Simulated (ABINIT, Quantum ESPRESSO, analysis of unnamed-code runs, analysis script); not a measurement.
Records of electronic-structure calculations.

## Te_O in Li2O (Fm-3m): levels and formation energies (Quantum ESPRESSO)

The cell holds 81 atoms: 54 Li, 26 O and 1 Te. Its edges and angles: a = 9.719 Å, b = 9.719 Å, c = 9.719 Å, α = 60.0°, β = 60.0°, γ = 60.0°. It derives from Li2O (space group Fm-3m). Nearest the centre at fractional (0.667, 0.333, 0.667): Te72 at 0.01 Å, Li31 at 2.38 Å, Li71 at 2.38 Å, Li62 at 2.40 Å, Li34 at 2.40 Å, Li44 at 2.40 Å, Li58 at 2.41 Å, Li68 at 2.41 Å. The cell carries charge +1.

```
method                                                                                                     : Quantum ESPRESSO plane-wave DFT, PBEsol, GBRV 1.5 PBEsol potentials; relaxation of all atoms of a defect supercell at fixed charge in a uniform background (and 2 further levels or steps)
program                                                                                                    : Quantum ESPRESSO 7.5 and analysis script
settings of one run                                                                                        : k points one point (1/4, 1/4, 1/4), cutoff 544.228 eV, 166 bands, valence Li: 3.0, O: 6.0, Te: 6.0 e, potential kinds Li: us, O: us, Te: us, pp set GBRV 1.5 PBEsol, ecut scale 0.9, cell from relaxed with Quantum ESPRESSO at this level in an earlier run
cost                                                                                                       : 4 runs, 56 min in all on 4 MPI ranks of Arm Neoverse V2, shared host (the runs of this entry)
notes                                                                                                      : The cell carries charge +1 in a uniform background. Of the steps between neighbouring charges, (0/−1) (5.65 eV) lies outside the gap. Where such a step puts a carrier into a host band, it costs more at these k-points than at the band edge (no band-filling term is applied), and its value means little; where the carrier stays bound, the too small gap or a large relaxation puts the step outside. Limits: one k-point off the zone centre stands for the whole zone; PBEsol makes the gap too small and tends to spread out bound carriers; spin–orbit coupling, which can matter with heavy atoms, is left out.
gap of the host                                                                                            : 4.89 eV
level (plus 1/0)                                                                                           : 1.02 eV above the valence top
formation energy at charge plus 1, Fermi level at the valence top, the exchanged atoms from their elements : 6.61 eV
formation energy at charge 0, Fermi level at the valence top, the exchanged atoms from their elements      : 7.63 eV
```

With Quantum ESPRESSO, Te_O has (+1/0) at 1.02 eV above the valence top, in a gap of 4.89 eV (charges −1 to +1 were run). The largest correction, 0.511 eV at charge +1, is 0.323 eV from the point charge and 0.188 eV from the shift.

[Logs are printed without paths, hosts, clocks, repeated set-up lines and the standing remarks that a program may print on its own settings, such as how far it seeks lower states.]

[Hosts, paths, dates, database ids (printed as entryN), source tags and the programs' standing remarks are cut or masked in the printed files.]
